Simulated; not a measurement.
**Starting-point dependence of the GW gap of CaF2 (Fluorite)**

Aim: G0W0 for CaF2 (Fluorite) on several starting functionals, at one mesh, band count and screening cutoff.

Program: an electronic-structure code. Level of theory: G0W0 on several functionals, plane waves, PAW. Results are calculated unless marked as measured.

In doubt: masses and optical values from hybrid runs of this build are listed as unsure (step 4), which bears on the screening that GW takes from such a start.

## 1. Set-up

Symmetry: Fm-3m, No. 225, cubic system. Conventional cell: a = 5.462 Å, b = 5.462 Å, c = 5.462 Å, α = 90.00°, β = 90.00°, γ = 90.00°. Nearest to Ca lie 8 F at 2.37 Å. F has 4 Ca at 2.37 Å nearest. Farther neighbours and most contacts between anions are not listed.

The cell and positions come from the Crystallography Open Database and are kept as given unless a step says otherwise. The default PAW set here is soft_2. Its files were made with PBE.

## 2. G0W0 on LDA

Now the one-shot GW correction: screening in the RPA, then the self-energy of the levels asked for.

This step: G0W0 on LDA, plane waves, PAW.

Contents of input.yaml:

```yaml
crystal:
  lattice:
    - [0.0, 2.731, 2.731]
    - [2.731, 0.0, 2.731]
    - [2.731, 2.731, 0.0]
  atoms:
    - { symbol: Ca, position: [0.0, 0.0, 0.0] }
    - { symbol: F, position: [0.25, 0.25, 0.25] }
    - { symbol: F, position: [0.75, 0.75, 0.75] }
kpoints:
  mp_grid: { grid: [6, 6, 6] }
hamiltonian:
  xc: lda
scf:
  occupations: { method: fixed }
gw:
  n_empty_bands: 121
  ecut_chi: 120
  qp_bands: [v2, c2]
  qp_kpoints: band_edges
  screening: { model: contour_deformation }
```

Started as:

```console
> dft run input.yaml --threads 3 --pin off --max-ram 92160MiB --backend cuda --events-out ev --progress --plain --runs-dir out --devices 1 --max-vram 13GiB  # rebuilt from the run's record
```

Numbers of over 12 decimals in the logs are rounded to 6 here.

The log of the run:

```text
GPUs: using 1 of 1 available (devices: 1).
Engine: dft, x86_64-unknown-linux-gnu
Pseudopotentials: kind: paw
Pseudopotential: Ca, paw, valence charge 10, recommended cutoff 420 eV (normal), Ca.paw
Pseudopotential: F, paw, valence charge 7, recommended cutoff 420 eV (normal), F.paw
Functional definition: SPW92
  exchange = slater_x
  correlation = pw_c
device memory: the entry about to start is reckoned to put 0.5 GiB on a device that reports 57.8 GiB free (of which the cap on the GPU budget leaves the run 13.0 GiB)
GPU FFT provider: cuFFT
GPU libraries: cuBLAS 13.8.2, cuFFT 12.4.0, cuSOLVER 12.3.4
Crystal: 3 atoms, lattice volume = 40.738 Å³
Basis set: ecut = 420 eV, 821 PW (Γ)
Bands: 16, of which v1, the nominal top of the filled ones, is band 12 counted from 1 (11 counted from 0)
Symmetry: 48 space group operations
Space group: Fm-3m (ITA 225), of the structure as read, at distance tolerance 3.4e-5 Å
k-points: 16 of 216
Non-local potential: Ca, projectors of the file, l = 0: 3, l = 1: 2, l = 2: 2
Non-local potential: F, projectors of the file, l = 0: 2, l = 1: 2, l = 2: 1
PAW form: soft (Blöchl's): semilocal exchange-correlation on the pseudo side does not see the compensation charge
PAW frozen core: Ca, regenerated for the run's functional, and the local potential with it (the file was generated under x = pbe(κ = 0.804, μ = 0.219515), c = pbe(β = 0.066725))
PAW frozen core: F, regenerated for the run's functional, and the local potential with it (the file was generated under x = pbe(κ = 0.804, μ = 0.219515), c = pbe(β = 0.066725))
PAW one-centre angular grid: Ca, 110 points (default); XC on 64 Gauss nodes
PAW one-centre angular grid: F, 110 points (default); XC on 64 Gauss nodes
Initial density: superposition of atomic densities (neutral atoms: chi_scale 0, normalization atom), corrected by the library's trained network
Initial wavefunctions: pseudopotential atomic-orbital guess
GPU buffer pool allocated for 19683 grid points (all kernels)
GPU transforms: local potential and band sums: pruned to the plane-wave sphere, on 25×25×25
Functional: x = slater, c = lda
SCF iter   1: F=—  HF=-3366.626119 eV  |F-HF|=—  |Δ(HF+E_count)|=         —  Δρ=1.95e-2  dr2=1.12e-1  ethr=1.77e-3  ⟨swp⟩=4.1  Hψ=1246  notcnv=0  defer=12
preconditioner: auto → none  [insulator: Δε(μ)=6.639 eV  Ē_g=17.980 eV  n_scr=14 (ndim 8)  ℏωp=27.3 eV  f_vac=0.118  ε∞_Penn≈3.3]
SCF iter   2: F=—  HF=-3366.599657 eV  |F-HF|=—  |Δ(HF+E_count)|=   2.65e-2  Δρ=1.09e-2  dr2=2.36e-2  ethr=4.65e-4  ⟨swp⟩=2.0  Hψ=577  notcnv=0  defer=27
SCF iter   3: F=—  HF=-3366.592188 eV  |F-HF|=—  |Δ(HF+E_count)|=   7.47e-3  Δρ=1.97e-3  dr2=7.87e-4  ethr=9.85e-5  ⟨swp⟩=2.0  Hψ=399  notcnv=0  defer=29
SCF iter   4: F=—  HF=-3366.591939 eV  |F-HF|=—  |Δ(HF+E_count)|=   2.49e-4  Δρ=4.38e-4  dr2=2.14e-5  ethr=3.28e-6  ⟨swp⟩=3.1  Hψ=461  notcnv=0  defer=29
SCF iter   5: F=—  HF=-3366.591931 eV  |F-HF|=—  |Δ(HF+E_count)|=   7.98e-6  Δρ=3.10e-5  dr2=1.40e-7  ethr=8.90e-8  ⟨swp⟩=2.1  Hψ=362  notcnv=0  defer=14
SCF iter   6: F=-3366.591931 eV  HF=-3366.591931 eV  |F-HF|=2.52e-9  |Δ(HF+E_count)|=   7.63e-9  Δρ=3.20e-6  dr2=2.99e-9  ethr=4.17e-10  ⟨swp⟩=4.1  Hψ=1017  notcnv=0
SCF 1 converged in 6 iterations: F = -3366.591931 eV  dr2 = 2.99e-9
  greatest PAW one-centre occupation: 0.996 electrons in one spin orbital (limit 2), on the Ca atom at site 0 (counted from 0), in its partial waves of l = 0
device memory: the entry about to start is reckoned to put 0.5 GiB on a device that reports 57.7 GiB free (of which the cap on the GPU budget leaves the run 13.0 GiB)
NSCF: frozen V_eff on 16 k-points, pencils in batches of 32, up to order 64
the band table was solved once the SCF had ended and its energy, with any forces and stress, was formed, with the checks that follow a solve (1350 applications of the Hamiltonian). They found nothing against the state; the energy, forces and stress were not computed again (output.eigenvalues in the input reference)
device memory: the entry about to start is reckoned to put 1.9 GiB on a device that reports 57.3 GiB free (of which the cap on the GPU budget leaves the run 13.0 GiB)
NSCF: frozen V_eff on 16 k-points
G₀W₀ screening: q 1/16
[... further progress lines ...]
device memory: the entry about to start is reckoned to put 0.3 GiB on a device that reports 57.9 GiB free (of which the cap on the GPU budget leaves the run 13.0 GiB)
NSCF: frozen V_eff on 1 k-points
device memory: the entry about to start is reckoned to put 0.3 GiB on a device that reports 57.9 GiB free (of which the cap on the GPU budget leaves the run 13.0 GiB)
NSCF: frozen V_eff on 1 k-points
SCF converged after 6 iterations
Free energy (F): -3366.591931 eV
Harris-Foulkes:  -3366.591931 eV  (|F-HF|=2.52e-9)
Internal energy: -3366.591931 eV  (E = F + TS)
E sigma→0 (E₀):  -3366.591931 eV
Fermi energy:    2.890525 eV
--- Per-component energies (eV) ---
  E_band       = -193.090579
  E_kinetic    = 688.886186
  E_local      = -1787.314185  (includes V_loc(G=0)·N_el)
  E_nonlocal   = 218.035499
  E_hartree    = 630.499354
  E_xc         = -292.599885
  E_vxc        = -373.773580  (∫ρ·V_xc dr)
  E_paw        = -1191.222227  (= ΣΔE_a)
  E_vpaw       = -199.925555  (= ΣTr[D̂ρ^β])
  E_aug_tail   = 0.004021  (compensation charges beyond the density's cutoff)
  E_ewald      = -1633.390363
  E_core_change = 0.509669  (= ΣΔE_core)
  E_smearing   = -0.000000  (= −TS)
  E_closure    = 0.000000  (closes the sum)
  Σ components = -3366.591931   (vs F -3366.591931, Δ=0.00e0)
--- Band table (eV; the first three rows and the last of 16) ---
  k-point 0: bands = [... 8 lower, 0.7286, 2.6314, 2.6314, 2.6314, 9.8157, 11.9369, 11.9369, 14.0858]
  k-point 1: bands = [... 8 lower, 0.9525, 2.3168, 2.5039, 2.5039, 10.4972, 11.9931, 11.9931, 13.8407]
  k-point 2: bands = [... 8 lower, 1.3810, 1.8090, 2.2216, 2.2216, 11.7575, 12.1037, 12.1037, 13.5616]
  k-point 15: bands = [... 8 lower, 1.5100, 2.1624, 2.5775, 2.8277, 11.0086, 12.5047, 12.6530, 13.0878]
--- G₀W₀: contour deformation, 5 samples at zero and on the imaginary axis and 2 off it, 216 q-points, 121 empty bands' worth ---
  eigenvalues of the whole cell's RPA ε∞ on this k-mesh (on a slab, of 1 + 4πα/V) = 2.2562, 2.2562, 2.2562; static W/v taken at q = 0 is 0.443222
  bands read: the sum over 133 bands ends inside a degenerate multiplet in 4 slots, whose members it reads at an even weight; the widest, k=0: bands 133 to 135 (counted from 1) at 1/3 each
  gw.qp_kpoints: band_edges: 16 of 16 stored k-points solved, in 2 passes; an edge of the gap read off the rows below is read off those points alone
  `?` marks the rows in doubt; gw_qp.tsv's column doubts and the gw_qp event give each row's grounds
    ik  band        ε_KS         Σx   Σc(E_QP)       V_xc       Z   E_QP_lin       E_QP  E_QP is
     0    11      2.6314   -31.5436     5.6158   -23.9871  0.7900     0.6503     0.6908  root
     0    12      2.6314   -31.5436     5.6158   -23.9871  0.7900     0.6503     0.6908  root
     0    13      9.8157    -6.1487    -3.4446   -11.1301  0.8809    11.3647    11.3525  root
     0    14     11.9369    -7.8090    -4.7587   -15.8739  0.8521    15.3432    15.2431  root ?
     1    11      2.5039   -31.3072     5.5979   -23.7579  0.7897     0.5109     0.5524  root
     1    12      2.5039   -31.3072     5.5979   -23.7579  0.7897     0.5109     0.5524  root
     1    13     10.4972    -6.8338    -3.3866   -11.8298  0.8759    12.1207    12.1066  root
     1    14     11.9931    -8.0076    -4.7351   -16.0422  0.8509    15.3932    15.2926  root ?
     2    11      2.2216   -30.9528     5.5964   -23.3728  0.7887     0.1937     0.2381  root
     2    12      2.2216   -30.9528     5.5964   -23.3728  0.7887     0.1937     0.2381  root
     2    13     11.7575    -7.3417    -3.6328   -12.9907  0.8675    13.7999    13.7737  root
     2    14     12.1037    -8.2540    -4.7273   -16.2825  0.8488    15.5079    15.4049  root ?
     3    11      2.0389   -30.9057     5.6354   -23.2570  0.7874    -0.0215     0.0255  root
     3    12      2.0389   -30.9057     5.6354   -23.2570  0.7874    -0.0215     0.0255  root
     3    13     12.1575    -8.2957    -4.7441   -16.3495  0.8479    15.5721    15.4672  root ?
     3    14     12.1575    -8.2957    -4.7441   -16.3495  0.8479    15.5721    15.4672  root ?
     4    11      2.6428   -31.6013     5.6216   -24.0461  0.7898     0.6689     0.7091  root
     4    12      2.6428   -31.6013     5.6216   -24.0461  0.7898     0.6689     0.7091  root
     4    13     10.7141    -7.0773    -3.3647   -12.0808  0.8739    12.3679    12.3529  root
     4    14     11.8511    -7.9274    -4.6165   -15.7292  0.8529    15.1262    15.0363  root
     5    11      2.4846   -31.2915     5.5967   -23.7464  0.7895     0.4946     0.5362  root
     5    12      2.5132   -31.3992     5.6130   -23.8417  0.7893     0.5274     0.5687  root
     5    13     11.3744    -7.9797    -3.7849   -14.1892  0.8600    13.8411    13.7989  root
     5    14     12.2243    -7.5356    -4.2436   -14.3995  0.8602    14.8982    14.8445  root
     6    11      2.1816   -30.9374     5.6074   -23.3504  0.7880     0.1574     0.2020  root
     6    12      2.3202   -31.1366     5.6049   -23.5637  0.7887     0.3089     0.3522  root
     6    13     11.5297    -7.8738    -4.1121   -14.7587  0.8561    14.3638    14.3026  root
     6    14     12.3262    -8.3397    -4.8350   -16.5429  0.8463    15.8069    15.6944  root ?
     7    11      1.8869   -30.4149     5.5734   -22.8209  0.7877    -0.1816    -0.1336  root
     7    12      2.5492   -31.4429     5.6119   -23.8945  0.7894     0.5718     0.6127  root
[...]
7    14     12.1666    -8.4509    -4.7150   -16.4674  0.8474    15.5724    15.4681  root ?
[...]
9    14     12.6372    -8.2934    -5.0607   -16.8631  0.8438    16.2767    16.1463  root ?
[...]
10    14     12.5464    -9.5247    -4.7142   -17.6174  0.8495    16.0261    15.9249  root ?
[...]
11    14     12.4512    -8.5292    -4.8690   -16.7955  0.8444    15.9660    15.8486  root ?
[...]
13    13     11.2541    -7.9546    -3.9449   -14.5507  0.8577    13.9583    13.9051  root
    13    14     12.4041    -8.2080    -4.8585   -16.4250  0.8469    15.8745    15.7627  root ?
    14    11      2.5456   -31.3726     5.5942   -23.8547  0.7893     0.5816     0.6219  root
    14    12      2.5986   -31.4485     5.6189   -23.8970  0.7895     0.6256     0.6660  root
    14    13     11.2235    -7.9668    -3.9508   -14.5888  0.8573    13.9488    13.8946  root
    14    14     12.4380    -8.3916    -4.8862   -16.6747  0.8453    15.9518    15.8350  root ?
    15    11      2.5775   -31.3421     5.5832   -23.8490  0.7894     0.6281     0.6677  root
    15    12      2.8277   -31.8813     5.6524   -24.3186  0.7899     0.8788     0.9174  root
    15    13     11.0086    -8.1195    -3.8618   -14.6100  0.8575    13.6890    13.6373  root
    15    14     12.5047    -9.2296    -4.7215   -17.3036  0.8511    15.9555    15.8571  root
```

Wall time 15 s (1 × NVIDIA H100 80GB HBM3 (shared by 6 runs) with 3 threads of AMD EPYC 7R13 (Zen 3), shared host); peak memory 1.1 GiB.

In the SCF lines HF is the Harris–Foulkes energy and dr2 the Hartree energy of the density residual, in eV; the loop may stop once dr2 is under the threshold and the program's other checks hold. Hψ counts applications of the Hamiltonian.

Numbers from this step:

* bands summed: 133
* RPA ε∞ on this mesh (eigenvalues): 2.256, 2.256, 2.256
* plane waves in the screening matrix: 113
* q-points in the mesh: 216
* G0W0 gap on the mesh: 10.36 eV
* k of the valence top: 0, -0.5, -0.5
* k of the conduction bottom: 0, 0, 0
* starting gap on the mesh: 6.925 eV
* Z at the valence top: 0.7900
* Z at the conduction bottom: 0.8809
* least direct G0W0 gap on the computed points: 10.66 eV

The gap on the mesh goes from 6.93 eV to 10.36 eV, a correction of +3.44 eV. Between the two edge states, bare exchange in place of the xc potential would open the gap by 12.54 eV, and correlation takes back 9.10 eV.

## 3. G0W0 on PBE

The same correction from a different start measures what one shot leaves open.

This step: G0W0 on PBE, plane waves, PAW.

input.yaml: that of step 2 with these lines changed.

```diff
@@ -12,3 +12,3 @@
 hamiltonian:
-  xc: lda
+  xc: pbe
 scf:
```

The log of the run:

```text
GPUs: using 1 of 1 available (devices: 1).
[...]
GPU FFT provider: cuFFT
GPU libraries: cuBLAS 13.8.2, cuFFT 12.4.0, cuSOLVER 12.3.4
Crystal: 3 atoms, lattice volume = 40.738 Å³
Basis set: ecut = 420 eV, 821 PW (Γ)
Bands: 16, of which v1, the nominal top of the filled ones, is band 12 counted from 1 (11 counted from 0)
Symmetry: 48 space group operations
[...]
k-points: 16 of 216
[...]
GPU buffer pool allocated for 19683 grid points (all kernels)
[...]
SCF iter   1: F=—  HF=-3439.803417 eV  |F-HF|=—  |Δ(HF+E_count)|=         —  Δρ=6.22e-4  dr2=6.34e-5  ethr=1.77e-3  ⟨swp⟩=4.1  Hψ=1297  notcnv=0  defer=16
[...]
SCF iter   7: F=-3439.803808 eV  HF=-3439.803808 eV  |F-HF|=4.22e-9  |Δ(HF+E_count)|=   7.19e-8  Δρ=3.60e-6  dr2=4.80e-9  ethr=4.17e-10  ⟨swp⟩=5.6  Hψ=1138  notcnv=0
SCF 1 converged in 7 iterations: F = -3439.803808 eV  dr2 = 4.80e-9
[...]
NSCF: frozen V_eff on 16 k-points, pencils in batches of 32, up to order 64
[...]
NSCF: frozen V_eff on 16 k-points
G₀W₀ screening: q 1/16
[... further progress lines ...]
[...]
SCF converged after 7 iterations
Free energy (F): -3439.803808 eV
[...]
Internal energy: -3439.803808 eV  (E = F + TS)
E sigma→0 (E₀):  -3439.803808 eV
Fermi energy:    3.326241 eV
[...]
--- Band table (eV; the first three rows and the last of 16) ---
  k-point 0: bands = [... 8 lower, 1.2227, 3.0716, 3.0716, 3.0716, 10.6274, 12.4977, 12.4977, 14.5524]
  k-point 1: bands = [... 8 lower, 1.4385, 2.7732, 2.9485, 2.9485, 11.3001, 12.5530, 12.5530, 14.3153]
  k-point 2: bands = [... 8 lower, 1.8552, 2.2841, 2.6729, 2.6729, 12.5040, 12.6606, 12.6606, 14.1258]
  k-point 15: bands = [... 8 lower, 1.9750, 2.6158, 3.0223, 3.2647, 11.6804, 13.0270, 13.1748, 13.6007]
[...]
0    11      3.0716   -31.6496     5.6042   -23.9150  0.7943     0.8932     0.9412  root
     0    12      3.0716   -31.6496     5.6042   -23.9150  0.7943     0.8932     0.9412  root
     0    13     10.6274    -5.9944    -3.3259   -10.2757  0.8844    11.5872    11.5828  root
     0    14     12.4977    -7.9427    -4.6269   -15.6105  0.8543    15.6195    15.5386  root
     1    11      2.9485   -31.4241     5.5896   -23.6868  0.7941     0.7513     0.8008  root
     1    12      2.9485   -31.4241     5.5896   -23.6868  0.7941     0.7513     0.8008  root
     1    13     11.3001    -6.6369    -3.2751   -10.9641  0.8798    12.3579    12.3523  root
     1    14     12.5530    -8.1272    -4.6067   -15.7743  0.8531    15.6750    15.5934  root
[...]
9    14     13.1554    -8.4143    -4.9138   -16.6111  0.8464    16.5470    16.4384  root ?
[...]
15    11      3.0223   -31.4522     5.5709   -23.7771  0.7938     0.8708     0.9181  root
    15    12      3.2647   -31.9754     5.6344   -24.2495  0.7943     1.1277     1.1731  root
    15    13     11.6804    -8.1849    -3.7909   -14.2938  0.8599    14.0367    13.9983  root
    15    14     13.0270    -9.2803    -4.5987   -17.0070  0.8536    16.2370    16.1550  root
```

The job ended after 13 s (1 × NVIDIA H100 80GB HBM3 (shared by 6 runs) with 3 threads; peak memory 1.1 GiB).

Numbers from this step:

| Property | Result |
| --- | --- |
| bands summed | 133 |
| RPA ε∞ on this mesh (eigenvalues) | 2.193, 2.193, 2.193 |
| plane waves in the screening matrix | 113 |
| q-points in the mesh | 216 |
| G0W0 gap on the mesh | 10.34 eV |
| k of the valence top | 0, -0.5, -0.5 |
| k of the conduction bottom | 0, 0, 0 |
| starting gap on the mesh | 7.301 eV |
| Z at the valence top | 0.7944 |
| Z at the conduction bottom | 0.8844 |
| least direct G0W0 gap on the computed points | 10.64 eV |

Against the run with 6×6×6 mesh, 121 empty bands, screening to 120 eV on LDA, the gap moves by −0.03 eV, while the start moved by +0.38 eV.

## 4. G0W0 on HSE06

This step: G0W0 on HSE06, plane waves, PAW.

input.yaml: that of step 3 with these lines changed.

```diff
@@ -12,3 +12,3 @@
 hamiltonian:
-  xc: pbe
+  xc: hse06
 scf:
```

The log of the run:

```text
GPUs: using 1 of 1 available (devices: 1).
[...]
davidson cushion auto → on  (no smearing: the cushion is to keep the highest requested band from converging to the state above it; pin scf.eigensolver.cushion to override)
[...]
GPU FFT provider: cuFFT
GPU libraries: cuBLAS 13.8.2, cuFFT 12.4.0, cuSOLVER 12.3.4
Crystal: 3 atoms, lattice volume = 40.738 Å³
Basis set: ecut = 420 eV, 821 PW (Γ)
[...]
1    13     11.7685    -6.1426    -3.0031   -10.0548  0.9031    12.6804    12.6776  root
     1    14     13.5758    -7.6679    -3.8965   -13.9622  0.8856    16.0023    15.9735  root
[...]
15    11      1.4127   -31.5686     4.8097   -25.6247  0.8298     0.2701     0.2786  root
    15    12      1.6507   -31.9952     4.8554   -26.0293  0.8301     0.5321     0.5401  root
    15    13     12.4199    -7.3386    -3.2441   -12.3618  0.8910    14.2122    14.1989  root
    15    14     14.0912    -8.8457    -3.9197   -15.2533  0.8850    16.6090    16.5792  root
[key lines of the parts left out:]
Free energy (F): -3440.370657 eV
Fermi energy:    1.715225 eV
```

Run time: 27 s. Hardware: 1 × NVIDIA H100 80GB HBM3 (shared by 6 runs) with 3 threads; peak memory 1.4 GiB; 38 s of CPU time.

This step gave:

* bands summed: 133
* RPA ε∞ on this mesh (eigenvalues): 1.938, 1.938, 1.938
* plane waves in the screening matrix: 113
* G0W0 gap on the mesh: 11.30 eV
* k of the valence top: 0, -0.5, -0.5
* k of the conduction bottom: 0, 0, 0
* starting gap on the mesh: 9.370 eV
* least direct G0W0 gap on the computed points: 11.62 eV

Against the run with 6×6×6 mesh, 121 empty bands, screening to 120 eV on PBE, the gap moves by +0.96 eV, while the start moved by +2.07 eV.

## 5. The starts together

All on the 6×6×6 mesh with 121 empty bands and screening to 120 eV. Times are wall times on 1 × NVIDIA H100 80GB HBM3 (shared by 6 runs) with 3 threads of AMD EPYC 7R13 (Zen 3), shared host, good to a factor of about two.

| start | starting gap (eV) | shift (eV) | G0W0 gap (eV) | RPA ε∞ (harmonic mean) | Z (valence, conduction) | time |
| --- | --- | --- | --- | --- | --- | --- |
| LDA | 6.93 | +3.44 | 10.36 | 2.26 | 0.79, 0.88 | 15 s |
| PBE | 7.30 | +3.04 | 10.34 | 2.19 | 0.79, 0.88 | 13 s |
| HSE06 | 9.37 | +1.93 | 11.30 | 1.94 | 0.83, 0.91 | 27 s |

How the two edges are built up, in eV (the quasiparticle level is the starting level plus Σx plus Σc less Vxc):

| run | edge | start | Σx | Σc | Vxc | Z | QP |
| --- | --- | --- | --- | --- | --- | --- | --- |
| LDA | valence top | 2.89 | -31.98 | 5.66 | -24.43 | 0.79 | 0.99 |
| LDA | conduction bottom | 9.82 | -6.15 | -3.44 | -11.13 | 0.88 | 11.35 |
| PBE | valence top | 3.33 | -32.08 | 5.64 | -24.36 | 0.79 | 1.25 |
| PBE | conduction bottom | 10.63 | -5.99 | -3.33 | -10.28 | 0.88 | 11.58 |
| HSE06 | valence top | 1.72 | -32.09 | 4.86 | -26.13 | 0.83 | 0.62 |
| HSE06 | conduction bottom | 11.09 | -5.64 | -3.05 | -9.52 | 0.91 | 11.92 |

For a hybrid start, Vxc holds its share of exact exchange.

## 6. What came out

```json
{"G0W0@LDA": "10.36 eV (start 6.93 eV)", "G0W0@PBE": "10.34 eV (start 7.30 eV)", "G0W0@HSE06": "11.30 eV (start 9.37 eV)", "known limits": "not at the basis limit"}
```

The starting gaps span 2.44 eV and the G0W0 gaps 0.96 eV. Between LDA and HSE06, 0.94 eV of the 2.44 eV survives, 38 %. The order is not kept throughout: PBE starts 0.38 eV above LDA and ends 0.03 eV below it, so orbitals matter beside the gap. HSE06 screens less than LDA (ε∞ 1.94 against 2.26). Of the 0.94 eV by which its G0W0 gap is higher, the correlation part gives +1.19 eV, and exchange with the one-particle terms, which follow the orbitals, −0.26 eV. The smallest correction, +1.93 eV, is on HSE06, the start nearest to reproducing itself. Bands and cutoff are finite, so the gap is not at the basis limit. The miss can reach some tenths of an eV and take either sign; the mesh is an error of its own.

[Paths, hosts, dates, memory and timing lines, banners, echoed tables and standing remarks are left out of the program output.]

[Logs are printed without paths, hosts, clocks, repeated set-up lines and the standing remarks that a program may print on its own settings, such as how far it seeks lower states.]

[Runs of the session that timed out or met a known fault of the program may be left out.]

[Cells called generated may have been cut or substituted from an entry of the Crystallography Open Database or the Materials Project.]

[Hosts, paths, dates, database ids (printed as entryN), source tags and the programs' standing remarks are cut or masked in the printed files.]
